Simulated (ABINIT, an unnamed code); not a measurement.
# ZrS2 (P-3m1): third-order response, part 2 of 3

Which lines does ZrS2 (P-3m1) show in Raman and infrared spectra?

ABINIT 10.8.3; DFT LDA, scalar-relativistic, plane waves, PseudoDojo norm-conserving pseudopotentials.

So far. Step 3 (Relaxing the cell and atoms): The volume changes by -11.2 % in this run and stands -11.2 % from the first cell. The relaxed cell has a = 3.596, c = 5.652 Å (conventional setting).

## Step 6: Linear response at Γ

The derivative of the wavefunctions by k comes first, since the response to a field is built on it; then the field and the displacements that symmetry doesn't supply are solved at q = 0. By the 2n+1 theorem the first-order wavefunctions also give third derivatives: Raman tensors and the non-linear susceptibility.

It reads the wavefunctions written in step 4.

The input, dfpt_gamma.abi:

```
ndtset 3

# common to the responses
getwfk_filepath "gso_WFK"
kptopt 2
nqpt 1
qpt 0.0 0.0 0.0
asr 0
chneut 0

# d/dk
rfelfd1 2
rfdir1 1 1 1
iscf1 -3
tolwfr1 1.0d-20

# displacements, field
rfphon2 1
rfatpol2 1 3
rfdir2 1 1 1
rfelfd2 3
getddk2 1
tolvrs2 1.0d-10
prepanl2 1
prtden2 1

# third order
optdriver3 5
getden_filepath3 "gso_DEN"
get1den3 2
get1wf3 2
getddk3 1
d3e_pert1_elfd3 1
d3e_pert1_phon3 1
d3e_pert1_atpol3 1 3
d3e_pert1_dir3 1 1 1
d3e_pert2_elfd3 1
d3e_pert2_dir3 1 1 1
d3e_pert3_elfd3 1
d3e_pert3_dir3 1 1 1
usepead3 1
tolvrs3 1.0d-10

# basis, mesh and filling
ecut 29.0
ngkpt 9 9 4
nshiftk 1
shiftk 0.0 0.0 0.5
istwfk *1
occopt 1
nband 12
nstep 100
diemac 9.0
prtebands 0
prtgsr 0

# cell and atoms
acell 3*1.0 Angstrom
rprim 
    3.5961579 0.0 0.0
    -1.79807895 3.114364097 0.0
    0.0 0.0 5.65224258
ntypat 2
znucl 40 16
natom 3
typat 1 2 2
xred 
    0.0 0.0 0.0
    2/3 1/3 0.7431318137
    1/3 2/3 0.2568681863
pp_dirpath "./pseudo"
pseudos "Zr.upf, S.upf"
```

On the command line:

```
$ OMP_NUM_THREADS=1 mpirun -n 16 abinit dfpt_gamma.abi > dfpt_gamma.log
```

Numbers of over 12 decimals in the logs are rounded to 6 here.

dfpt_gamma.abo, the main output file:

```text
[banners, grids, parts of the stress and lines that vanish by symmetry left out]
- input  file    -> dfpt_gamma.abi
- output file    -> dfpt_gamma.abo
- root for input  files -> dfpt_gammai
[...]
DATASET    1 : space group P-3 m 1 (#164); Bravais hP (primitive hexag.)
[...]
nfft =       69984          nkpt =         162
[...]
DATASET    2 : space group P-3 m 1 (#164); Bravais hP (primitive hexag.)
[...]
nfft =       69984          nkpt =         162
[...]
DATASET    3 : space group P-3 m 1 (#164); Bravais hP (primitive hexag.)
[...]
mpw =        3203          nfft =       69984          nkpt =         162
[...]
== DATASET  1 ==================================================================
[...]
cutoff_energies: {ecut:  29.0, pawecutdg:  -1.0, }
[...]
- 16.00000   6.00000  180309                  znucl, zion, pspdat
[...]
Perturbation : derivative vs k along direction   1
[...]
-ETOT  1  -25.769052273171     -2.577E+01 5.698E-01 0.000E+00
 ETOT  2  -26.329454275079     -5.604E-01 1.470E-01 0.000E+00
 ETOT  3  -26.382293015806     -5.284E-02 2.663E-02 0.000E+00
 ETOT  4  -26.389998597955     -7.706E-03 8.538E-03 0.000E+00
 ETOT  5  -26.391350736087     -1.352E-03 1.869E-03 0.000E+00
[...]
At SCF step   36   max residual=  1.00E-20 < tolwfr=  1.00E-20 =>converged.
[...]
Perturbation : derivative vs k along direction   2
[...]
-ETOT  1  -25.777738070229     -2.578E+01 6.858E-01 0.000E+00
[...]
At SCF step   34   max residual=  1.00E-20 < tolwfr=  1.00E-20 =>converged.
[...]
Perturbation : derivative vs k along direction   3
[...]
-ETOT  1  -7.856372     -7.856E+00 7.064E-02 0.000E+00
[...]
At SCF step   31   max residual=  9.99E-21 < tolwfr=  1.00E-20 =>converged.
[...]
1        1       2.5350410633   -0.0000000000
     1        2      -0.8781639842   -0.0000000000
     1        3       0.0000000000    0.0000000000
     2        1      -0.8781639842   -0.0000000000
     2        2       1.5210246379    0.0000000000
     2        3       0.0000000000    0.0000000000
     3        1       0.0000000000    0.0000000000
     3        2       0.0000000000    0.0000000000
     3        3       1.3005462185   -0.0000000000
[...]
== DATASET  2 ==================================================================
[...]
cutoff_energies: {ecut:  29.0, pawecutdg:  -1.0, }
[...]
Perturbation : displacement of atom   1   along direction   1
[...]
-ETOT  1   5.220027     -1.932E+03 8.795E+00 4.945E+02
[...]
At SCF step   19       vres2   =  2.39E-11 < tolvrs=  1.00E-10 =>converged.
[...]
Perturbation : displacement of atom   1   along direction   3
[...]
-ETOT  1   26.864728820241     -5.152E+03 2.030E+01 8.417E+03
[...]
At SCF step   16       vres2   =  1.38E-11 < tolvrs=  1.00E-10 =>converged.
[...]
Perturbation : displacement of atom   2   along direction   1
[...]
-ETOT  1   3.778413     -3.203E+02 9.764E-01 1.270E+03
[...]
At SCF step   18       vres2   =  4.08E-11 < tolvrs=  1.00E-10 =>converged.
[...]
Perturbation : displacement of atom   2   along direction   3
[...]
-ETOT  1   15.740950337488     -8.733E+02 1.694E+00 1.783E+04
[...]
At SCF step   20       vres2   =  4.94E-11 < tolvrs=  1.00E-10 =>converged.
[...]
Perturbation : homogeneous electric field along direction   1
[...]
-ETOT  1  -448.37034003721     -4.484E+02 1.940E+02 6.600E+04
[...]
At SCF step   22       vres2   =  9.09E-12 < tolvrs=  1.00E-10 =>converged.
[...]
Perturbation : homogeneous electric field along direction   2
[...]
-ETOT  1  -448.93769085896     -4.489E+02 1.779E+02 6.616E+04
[...]
At SCF step   21       vres2   =  1.04E-11 < tolvrs=  1.00E-10 =>converged.
[...]
Perturbation : homogeneous electric field along direction   3
[...]
-ETOT  1   11.191303334467      1.119E+01 3.072E+01 4.944E+05
[...]
ETOT 19  -75.604309086716     -8.740E-12 1.429E-11 3.094E-10
 ETOT 20  -75.604309086718     -2.174E-12 4.760E-12 1.320E-11
 At SCF step   20       vres2   =  1.32E-11 < tolvrs=  1.00E-10 =>converged.
[...]
Dielectric tensor, in cartesian coordinates,
[...]
1    5   1    5        14.0138741352        -0.0000000000
   1    5   2    5        -0.0000000000        -0.0000000000
   1    5   3    5        -0.0000000000        -0.0000000000
   2    5   1    5        -0.0000000000        -0.0000000000
   2    5   2    5        14.0138741316        -0.0000000000
   2    5   3    5        -0.0000000000        -0.0000000000
   3    5   1    5        -0.0000000000        -0.0000000000
   3    5   2    5        -0.0000000000        -0.0000000000
   3    5   3    5         7.4270319316        -0.0000000000
  Effective charges, in cartesian coordinates,
[...]
1    1   1    5         7.2322763240         0.0000000000
   2    1   1    5         0.0000000000         0.0000000000
   3    1   1    5         0.0000000000         0.0000000000
   1    2   1    5        -3.6582830090         0.0000000000
   2    2   1    5        -0.0000000000         0.0000000000
[...]
Effective charges, in cartesian coordinates,
[...]
2    5   1    3         0.0000000000         0.0000000000
   3    5   1    3         0.0000000000         0.0000000000
   1    5   2    3         0.0000000000         0.0000000000
   2    5   2    3        -3.6582827690         0.0000000000
   3    5   2    3         0.0000000000         0.0000000000
   1    5   3    3         0.0000000000         0.0000000000
   2    5   3    3         0.0000000000         0.0000000000
   3    5   3    3        -1.1010774348         0.0000000000
  Phonon wavevector (reduced coordinates) :  0.00000  0.00000  0.00000
 Phonon energies in Hartree :
[...]
Phonon frequencies in cm-1    :
-  2.668947E-01  2.668954E-01  3.499503E-01  1.639607E+02  1.639607E+02
-  2.552956E+02  2.552956E+02  3.209154E+02  3.262464E+02
  Phonon at Gamma, with non-analyticity in the
[...]
Phonon energies in Hartree :
[...]
Phonon frequencies in cm-1    :
-  2.668947E-01  3.499503E-01  8.489433E-01  1.639607E+02  2.552956E+02
-  2.552956E+02  3.209154E+02  3.240144E+02  3.262464E+02
  Phonon at Gamma, with non-analyticity in the
[...]
Phonon energies in Hartree :
[...]
Phonon frequencies in cm-1    :
-  2.668954E-01  3.499503E-01  8.489431E-01  1.639607E+02  2.552956E+02
-  2.552956E+02  3.209154E+02  3.240144E+02  3.262464E+02
  Phonon at Gamma, with non-analyticity in the
[...]
Phonon energies in Hartree :
[...]
Phonon frequencies in cm-1    :
-  2.668947E-01  2.668954E-01  4.316128E-01  1.639607E+02  1.639607E+02
-  2.552956E+02  2.552956E+02  3.209154E+02  3.463621E+02
[...]
== DATASET  3 ==================================================================
[...]
cutoff_energies: {ecut:  29.0, pawecutdg:  -1.0, }
[...]
j1 : displacement of atom   2 along direction   1
[...]
j1 : displacement of atom   2 along direction   3
[...]
j1 : displacement of atom   2 along direction   3
[...]
j2 : displacement of atom   2 along direction   1
[...]
j2 : displacement of atom   2 along direction   3
[...]
j2 : displacement of atom   2 along direction   1
[...]
j2 : displacement of atom   2 along direction   3
[...]
j2 : displacement of atom   2 along direction   1
[...]
j2 : displacement of atom   2 along direction   3
[...]
j2 : displacement of atom   2 along direction   3
[...]
1          1       -0.000000000       -0.000000000       -0.000000000
[...]
1          2       -0.000000000       -0.000000000       -0.000000000
[...]
1          3       -0.000000000       -0.000000000       -0.000000000
[...]
2          1        0.000000001       -0.071004066       -0.000190198
[...]
2          2       -0.071004064       -0.000000001       -0.000000000
[...]
2          3       -0.267460523        0.000000002       -0.000000000
[...]
3          1        0.000000001        0.071004064        0.000190198
[...]
3          2        0.071004066       -0.000000001       -0.000000000
[...]
3          3        0.267460522       -0.000000001        0.000000001
[...]
strten2     0.0000000000E+00  0.0000000000E+00  0.0000000000E+00
           strten3     0.0000000000E+00  0.0000000000E+00  0.0000000000E+00
================================================================================
```

This step gave:

| Item | Value |
| --- | --- |
| miss of the charge sum rule | 0.08429 e |
| largest acoustic frequency at the zone centre before the sum rule | 0.35 cm⁻¹ |
| highest optical zone-centre mode (no LO-TO term) | 326.2 cm⁻¹ |
| lowest optical zone-centre mode | 164.0 cm⁻¹ |
| mean high-frequency dielectric constant | 11.82 |
| largest Born charge in size (third of the trace) | 5.559 e |

Born charge (rows field, columns displacement), before the sum rule (e), principal values of the symmetric part by kind of site:

| atom | atoms with these values | low | middle | high | mean |
| --- | --- | --- | --- | --- | --- |
| Zr1 | 1 | 2.21 | 7.23 | 7.23 | 5.56 |
| S2 | 2 | -3.66 | -3.66 | -1.10 | -2.81 |

In full for S2:

```
-3.66  0.00  0.00
 0.00 -3.66  0.00
 0.00  0.00 -1.10
```

High-frequency dielectric tensor:

```
14.01  0.00  0.00
 0.00 14.01  0.00
 0.00  0.00  7.43
```

The acoustic modes at Γ come out as far as 0.3 cm⁻¹ from zero, where they should vanish, a small numerical error; the Born charges miss their sum rule by 0.084 e, too much: mesh or cutoff is short for the field response.

## Step 7: Zone-centre analysis

anaddb reads the merged derivatives, imposes the acoustic sum rule and charge neutrality, and adds the LO-TO term along chosen directions.

The input, anaddb.abi:

```
ddb_filepath "gamma_DDB"
output_file "anaddb.abo"
outdata_prefix "anaddb"
asr 1
chneut 1
enunit 2
eivec 1
nph1l 1
qph1l 0.0 0.0 0.0 1.0
dieflag 1
nph2l 3
qph2l 
    1.0 0.0 0.0 0.0
    0.0 0.0 1.0 0.0
    1.0 1.0 1.0 0.0
nlflag 1
ramansr 1
alphon 1
prtmbm 1
```

The input, mrgddb.in:

```
gamma_DDB
merged
3
dfpt_gammao_DS2_DDB
dfpt_gammao_DS3_DDB
gso_DDB
```

On the command line:

```
$ mrgddb < mrgddb.in > mrgddb.log
$ OMP_NUM_THREADS=1 anaddb anaddb.abi > anaddb.log
```

anaddb.abo, the main output file:

```text
[banners, grids, parts of the stress and lines that vanish by symmetry left out]
-outvars_anaddb: echo values of input variables ----------------------

 Flags :
[...]
Dielectric Tensor and Effective Charges
[...]
Effective charge tensors after
[...]
1          1       -0.000000001        0.000000001       -0.000000000
[...]
1          2       -0.000000001        0.000000001       -0.000000000
[...]
1          3        0.000000001       -0.000000000       -0.000000000
[...]
2          1        0.000000001       -0.071004065       -0.000190198
[...]
2          2       -0.071004065       -0.000000000       -0.000000000
[...]
2          3       -0.267460523        0.000000002       -0.000000000
[...]
3          1        0.000000000        0.071004065        0.000190198
[...]
3          2        0.071004065       -0.000000000       -0.000000000
[...]
3          3        0.267460522       -0.000000001        0.000000000
[...]
Phonon wavevector (reduced coordinates) :  0.00000  0.00000  0.00000
 Phonon energies in Hartree :
[...]
Phonon energies in meV     :
-  0.000000E+00  0.000000E+00  0.000000E+00  2.032851E+01  2.032851E+01
-  3.165261E+01  3.165261E+01  3.978843E+01  4.044938E+01
 Phonon frequencies in cm-1    :
-  0.000000E+00  0.000000E+00  0.000000E+00  1.639605E+02  1.639605E+02
-  2.552955E+02  2.552955E+02  3.209153E+02  3.262462E+02
 Phonon frequencies in Thz     :
-  0.000000E+00  0.000000E+00  0.000000E+00  4.915411E+00  4.915411E+00
-  7.653566E+00  7.653566E+00  9.620799E+00  9.780615E+00
 Phonon energies in Kelvin  :
-  0.000000E+00  0.000000E+00  0.000000E+00  2.359025E+02  2.359025E+02
-  3.673132E+02  3.673132E+02  4.617255E+02  4.693955E+02
[...]
-  1  0.00000000E+00  0.00000000E+00 -1.87912617E-03
-     0.00000000E+00  0.00000000E+00  0.00000000E+00
-  2  0.00000000E+00  0.00000000E+00 -1.87912609E-03
-     0.00000000E+00  0.00000000E+00  0.00000000E+00
-  3  0.00000000E+00  0.00000000E+00 -1.87912609E-03
-     0.00000000E+00  0.00000000E+00  0.00000000E+00
[...]
-  1  0.00000000E+00  1.87912675E-03  0.00000000E+00
-     0.00000000E+00  0.00000000E+00  0.00000000E+00
-  2  0.00000000E+00  1.87912526E-03  0.00000000E+00
-     0.00000000E+00  0.00000000E+00  0.00000000E+00
-  3  0.00000000E+00  1.87912526E-03  0.00000000E+00
-     0.00000000E+00  0.00000000E+00  0.00000000E+00
[...]
-  1  1.87912675E-03  0.00000000E+00  0.00000000E+00
-     0.00000000E+00  0.00000000E+00  0.00000000E+00
-  2  1.87912526E-03  0.00000000E+00  0.00000000E+00
-     0.00000000E+00  0.00000000E+00  0.00000000E+00
-  3  1.87912526E-03  0.00000000E+00  0.00000000E+00
-     0.00000000E+00  0.00000000E+00  0.00000000E+00
[...]
-  1  1.57557314E-03  0.00000000E+00  0.00000000E+00
-     0.00000000E+00  0.00000000E+00  0.00000000E+00
[...]
-     0.00000000E+00  0.00000000E+00  0.00000000E+00
[...]
-     0.00000000E+00  0.00000000E+00  0.00000000E+00
[...]
-     0.00000000E+00  0.00000000E+00  0.00000000E+00
[...]
-     0.00000000E+00  0.00000000E+00  0.00000000E+00
[...]
-     1         -0.000000     0.000000    -0.000000     0.000000
-     2         -0.000000     0.000003     0.000000     0.000003
-     3          0.000003    -0.000000     0.000000     0.000003
-     4          7.829054     0.000000    -0.000000     7.829054
-     5          0.000000    -7.829054     0.000000     7.829054
-     6          0.000000     0.000000    -0.000000     0.000000
-     7         -0.000000     0.000000    -0.000000     0.000000
[...]
-   1     Real    0.0000E+00  0.0000E+00  0.0000E+00  0.0000E+00  0.0000E+00  0.0000E+00  0.0000E+00
[...]
-   2     Real    0.0000E+00  0.0000E+00  0.0000E+00  0.0000E+00  0.0000E+00  0.0000E+00  0.0000E+00
[...]
-   3     Real    0.0000E+00  0.0000E+00  0.0000E+00  0.0000E+00  0.0000E+00  0.0000E+00  0.0000E+00
[...]
-   4     Real    7.6790E-04  0.0000E+00  0.0000E+00  0.0000E+00  0.0000E+00  0.0000E+00  7.6790E-04
[...]
-   5     Real    0.0000E+00  7.6790E-04  0.0000E+00  0.0000E+00  0.0000E+00  0.0000E+00  7.6790E-04
[...]
-   6     Real    0.0000E+00  0.0000E+00  0.0000E+00  0.0000E+00  0.0000E+00  0.0000E+00  0.0000E+00
[...]
-   7     Real    0.0000E+00  0.0000E+00  0.0000E+00  0.0000E+00  0.0000E+00  0.0000E+00  0.0000E+00
[...]
Phonon at Gamma, with non-analyticity in the
[...]
Phonon energies in Hartree :
[...]
Phonon energies in meV     :
-  0.000000E+00  0.000000E+00  0.000000E+00  2.032851E+01  3.165261E+01
[...]
Phonon frequencies in cm-1    :
-  0.000000E+00  0.000000E+00  0.000000E+00  1.639605E+02  2.552955E+02
[...]
Phonon frequencies in Thz     :
-  0.000000E+00  0.000000E+00  0.000000E+00  4.915411E+00  7.653566E+00
[...]
Phonon energies in Kelvin  :
-  0.000000E+00  0.000000E+00  0.000000E+00  2.359025E+02  3.673132E+02
[...]
Phonon at Gamma, with non-analyticity in the
[...]
Phonon energies in Hartree :
[...]
Phonon energies in meV     :
-  0.000000E+00  0.000000E+00  0.000000E+00  2.032851E+01  2.032851E+01
[...]
Phonon frequencies in cm-1    :
-  0.000000E+00  0.000000E+00  0.000000E+00  1.639605E+02  1.639605E+02
[...]
Phonon frequencies in Thz     :
-  0.000000E+00  0.000000E+00  0.000000E+00  4.915411E+00  4.915411E+00
[...]
Phonon energies in Kelvin  :
-  0.000000E+00  0.000000E+00  0.000000E+00  2.359025E+02  2.359025E+02
[...]
-  2  0.00000000E+00 -2.92470830E-03  0.00000000E+00
[...]
-  3  0.00000000E+00  2.92470830E-03  0.00000000E+00
[...]
-         0.000000000      -0.000000000      -0.000000000
-         0.000000000      -0.000000000      -0.000000000
[...]
-        -0.000000000       0.000000000      -0.000000000
-         0.000000000      -0.000000000      -0.000000000
-        -0.000000000      -0.000000000       0.000000000
[...]
-        -0.000000000       0.000000000       0.000000000
[...]
Phonon at Gamma, with non-analyticity in the
[...]
Phonon energies in Hartree :
[...]
Phonon energies in meV     :
-  0.000000E+00  0.000000E+00  0.000000E+00  2.032851E+01  3.165261E+01
-  3.165261E+01  3.548051E+01  3.978843E+01  4.216287E+01
 Phonon frequencies in cm-1    :
-  0.000000E+00  0.000000E+00  0.000000E+00  1.639605E+02  2.552955E+02
-  2.552955E+02  2.861696E+02  3.209153E+02  3.400665E+02
 Phonon frequencies in Thz     :
-  0.000000E+00  0.000000E+00  0.000000E+00  4.915411E+00  7.653566E+00
-  7.653566E+00  8.579149E+00  9.620799E+00  1.019494E+01
 Phonon energies in Kelvin  :
-  0.000000E+00  0.000000E+00  0.000000E+00  2.359025E+02  3.673132E+02
-  3.673132E+02  4.117342E+02  4.617255E+02  4.892798E+02
[...]
-  2  0.00000000E+00  2.92470830E-03  0.00000000E+00
[...]
-  3  0.00000000E+00 -2.92470830E-03  0.00000000E+00
[...]
-        -0.000000004       0.008584372      -0.000022995
-        -0.000000000      -0.000022995      -0.000000000
[...]
Direction                     Dielectric constant
[...]
0.00000   0.00000   1.00000      8.37339058
   1.00000   1.00000   1.00000     39.11640602
-
```

Numbers from this step:

```
mean static dielectric constant      : 39.12
highest mode moved by the LO-TO term : 346.4 cm⁻¹
```

No LO-TO term; unit eigenvectors of the mass-weighted matrix, from anaddb's displacements. The modes at Γ (shares of kinetic energy by element, %):

```csv
mode,frequency (cm⁻¹),Zr %,S %
1,0.0,59,41
2,0.0,59,41
3,0.0,59,41
4,164.0,41,59
5,164.0,41,59
6,255.3,0,100
7,255.3,0,100
8,320.9,0,100
9,326.2,41,59
```

Displacements in mode 5 (164.0 cm⁻¹), the largest set to 1:
```
Zr1  0.00 -0.70  0.00
S2   0.00  1.00  0.00
S3   0.00  1.00  0.00
```

Displacements in mode 7 (255.3 cm⁻¹), the largest set to 1:
```
Zr1  0.00  0.00  0.00
S2   0.00  1.00  0.00
S3   0.00 -1.00  0.00
```

From anaddb's Raman susceptibilities, degenerate modes summed; transverse modes, the longitudinal lines of polar modes are not listed. Raman lines, with heights relative to the strongest:

| position (cm⁻¹) | lines merged | Raman activity (Å⁴/amu), powder, relative |
| --- | --- | --- |
| 164 | 2 | 0.0 |
| 255 | 2 | 5.6 |
| 321 | 1 | 100 |
| 326 | 1 | 0.0 |

Static dielectric tensor (ions relaxed, fixed cell):

```
54.49  0.00  0.00
 0.00 54.49  0.00
 0.00  0.00  8.37
```

Before neutrality was imposed the Born charges missed it by 0.084 e, so ε₀, the LO modes and the intensities above are not converged in mesh or cutoff.

(Part 2 of 3 ends here.)

[Host names and launcher messages were left out of these logs when they were recorded.]

[Logs are printed without paths, hosts, clocks, repeated set-up lines and the standing remarks that a program may print on its own settings, such as how far it seeks lower states.]

[Hosts, paths, dates, database ids (printed as entryN), source tags and the programs' standing remarks are cut or masked in the printed files.]
